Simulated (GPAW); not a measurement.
# Quasiparticle gap of NaHO (R3m) in GPAW, part 2 of 2

Wanted: ground state, empty states, screening and self-energy for NaHO (R3m).

GPAW 26.7.0; LDA and many-body steps on it, plane waves. Known limits of the many-body steps: not at the basis limit; coarse k mesh.

So far. Step 3 (Bands along the symmetry lines): The gap is 3.081 eV, as in the run before at this level. Step 4 (Empty states on the mesh, 4×4×4 mesh, 215 bands): On this mesh the gap is 3.081 eV.

**5. Screening and self-energy, 4×4×4 mesh, 95 bands, screening to 120 eV**

G0W0 replaces the xc potential by the self-energy, built once from these orbitals. Only a window of levels is corrected, while the sums run over the empty bands that the input names.

This step: G0W0 on LDA, plane waves, PAW.

Input file run.py:

```python
import json
import numpy as np
from gpaw.mpi import world
from gpaw.response.g0w0 import G0W0

gw = G0W0('full.gpw',
    filename='gw',
    kpts=[0],
    bands=(5, 9),
    ecut=120,
    nbands=95,
    integrate_gamma='WS',
    ppa=True)
gw.calculate()
res = {mode: {k: v for k, v in r.items() if k != 'sigma_eskwn'}
       for mode, r in gw.all_results.items()}

if world.rank == 0:
    with open('result.json', 'w') as f:
        json.dump(res, f, default=lambda x: x.tolist())
```

Command:

```bash
> mpirun -n 4 gpaw python run.py
```

Numbers of over 12 decimals in the logs are rounded to 6 here.

What it wrote:

```text
Using integrator: PointIntegrator
FrequencyGridDescriptor(from 0.000+0.000j to 0.000+27.211j eV, 2 points)
Nonperiodic BCs:  [False False False]
Using integrator: PointIntegrator
FrequencyGridDescriptor(from 0.000+0.000j to 0.000+27.211j eV, 2 points)
Nonperiodic BCs:  [False False False]
  ___  _ _ _
 |   || | | |
 | | || | | |
 |__ ||_____|
 |___|

BZ k-points: Symmetries present (total): 6

  [... matrices ...]
64 k-points: 4 x 4 x 4 Monkhorst-Pack grid + [1/8,1/8,1/8]
13 k-points in the irreducible part of the Brillouin zone
       k-points in crystal coordinates                weights
   0:     0.00000000    0.00000000    0.00000000          1/64
   1:     0.25000000    0.00000000   -0.25000000          6/64
   2:     0.25000000    0.00000000    0.00000000          6/64
   3:     0.25000000    0.25000000   -0.25000000          6/64
   4:     0.25000000    0.25000000    0.00000000          6/64
   5:     0.25000000    0.25000000    0.25000000          2/64
   6:     0.50000000    0.00000000    0.00000000          3/64
   7:     0.50000000    0.25000000   -0.25000000          6/64
   8:     0.50000000    0.25000000    0.00000000         12/64
   9:     0.50000000    0.25000000    0.25000000          6/64
          ...
  12:     0.50000000    0.50000000    0.50000000          1/64

Distributing spins, k-points and bands (1 x 1 x 4) over 4 processes
Number of blocks: 1

Quasi particle states:
k-points (IBZ indices): [0]
Band range: (5, 9)
  [... matrices ...]
Computational parameters:
Plane wave cut-off: 120 eV
Number of bands: 95
Coulomb cutoff: None
Broadening: 0.1 eV

fxc modes: GW
Kernel: RPA
Using Godby-Needs plasmon-pole approximation:
  Fitting energy: i*E0, E0 = 1.000 Hartree
Summing all q:

Calculating screened Coulomb potential
No Coulomb truncation
FrequencyGridDescriptor(from 0.000+0.000j to 0.000+27.211j eV, 2 points)
Removing empty qpoint cache files...

Calculating chi0 body with:
    Ground state adapter containing:
    Number of spins: 1
    Number of kpoints: 64
    Number of irreducible kpoints: 13
    Number of completely occupied states: 7
    Number of partially occupied states: 7
    Occupied states memory: 0.8544921875 M / cpu

    Linear response parametrization:
    q_c: [0.0, 0.0, 0.0]
    Number of frequency points: 2
    Planewave cutoff: 120.0
    Number of bands: 95
    Number of planewaves: 95
    Broadening (eta): 1e-06
    comm.size: 4
    kncomm.size: 4
    blockcomm.size: 1

    Memory estimate of potentially large arrays:
        chi0_wGG: 0.275421 M / cpu
Integrating chi0 body.

Symmetries of q_c:
    Direct symmetries (Uq -> q): 6
    Indirect symmetries (TUq -> q): 6
In total 12 allowed symmetries.

  [... matrices ...]
13 groups of equivalent kpoints. 79.6875% reduction.

Integral kind: response function
Integrating chi0 head and wings.

Symmetries of q_c:
    Direct symmetries (Uq -> q): 6
    Indirect symmetries (TUq -> q): 6
In total 12 allowed symmetries.

  [... matrices ...]
13 groups of equivalent kpoints. 79.6875% reduction.

Integral kind: response function wings

Calculating chi0 body with:
    Ground state adapter containing:
    Number of spins: 1
    Number of kpoints: 64
    Number of irreducible kpoints: 13
    Number of completely occupied states: 7
    Number of partially occupied states: 7
    Occupied states memory: 0.8544921875 M / cpu

    Linear response parametrization:
[... the further q-points ...]

Results:
f:      Occupation numbers
eps:     KS-eigenvalues [eV]
vxc:     KS vxc [eV]
exx:     Exact exchange [eV]
sigma:   Self-energies [eV]
dsigma:  Self-energy derivatives
Z:       Renormalization factors
qp:      QP-energies [eV]

k-point 0 (0): (0.000, 0.000, 0.000)                GW
band       f     eps     vxc     exx   sigma  dsigma       Z      qp
                                                                   GW
   5   1.000  -0.747 -20.040 -25.715   3.898  -0.273   0.786  -2.144
   6   1.000  -0.747 -20.040 -25.715   3.898  -0.273   0.786  -2.144
   7   0.000   2.334 -10.957  -6.376  -2.907  -0.159   0.863   3.779
   8   0.000  12.067  -7.755  -2.346  -3.572  -0.175   0.851  13.631
```

It took 15 s on 4 MPI ranks of Arm Neoverse V1, shared host; peak memory 1.1 GiB.

Numbers from this step:

| Property | Result |
| --- | --- |
| G0W0 gap on the points computed | 5.922 eV |
| least direct G0W0 gap on the computed points | 5.922 eV |
| Z at the valence top | 0.7857 |
| Z at the conduction bottom | 0.8629 |
| starting gap on the mesh | 3.081 eV |
| k of the valence top | 0, 0, 0 |
| k of the conduction bottom | 0, 0, 0 |

The gap on the mesh goes from 3.08 eV to 5.92 eV, a correction of +2.84 eV.

Limits: finite bands, cutoff and mesh; coarse k mesh. v1 is the top filled band, c1 the lowest empty one. Levels before and after the correction, in eV, zero at the valence-band top of each column:

```csv
,conduction bottom,valence top
Kohn-Sham,3.08,0.00
G0W0,5.92,0.00
```

```csv
,level,energy (eV)
Kohn-Sham,Γ v2-v1,0.000
Kohn-Sham,Γ c1,3.081
Kohn-Sham,Γ c2,12.814
G0W0,Γ v2-v1,0.000
G0W0,Γ c1,5.922
G0W0,Γ c2,15.775
```

**6. Where the time went**

Times are wall times on 4 MPI ranks of Arm Neoverse V1, shared host, good to a factor of about two.

```csv
step,time,share,memory (GiB)
ground state,6 s,17 %,0.72
bands along the symmetry lines,4.9 s,14 %,0.75
empty states on the mesh,9.1 s,26 %,1.2
screening and self-energy,15 s,43 %,1.1
```

**7. Outcome**

- LDA gap: 3.08 eV, direct
- G0W0 gap on the mesh: 5.92 eV
- GW settings: 4×4×4 mesh, 95 bands, screening to 120 eV, Godby-Needs plasmon pole
- known limits: not at the basis limit; coarse k mesh

**Reading.** G0W0 moves the gap on the mesh from 3.08 eV to 5.92 eV (+2.84 eV), with Z of 0.79 and 0.86 at the edges. Only 1 of the mesh's irreducible points was corrected, so a valley elsewhere could overtake. The dearest step here is «screening and self-energy». Bands and cutoff are finite, so the gap is not at the basis limit. The miss can reach some tenths of an eV and take either sign; the mesh is an error of its own. These stock PAW sets were not made for GW. In the G0W0 run levels were corrected at 1 k point alone, so a gap called «on the mesh» is the least over those, and an edge elsewhere would be missed. The 4×4×4 mesh is coarse for this cell, which bears on the long-range parts of exchange and screening.

[Paths, hosts, dates, memory and timing lines, banners, echoed tables and standing remarks are left out of the program output.]

[Logs are printed without paths, hosts, clocks, repeated set-up lines and the standing remarks that a program may print on its own settings, such as how far it seeks lower states.]

[Runs of the session that timed out or met a known fault of the program may be left out.]

[Hosts, paths, dates, database ids (printed as entryN), source tags and the programs' standing remarks are cut or masked in the printed files.]
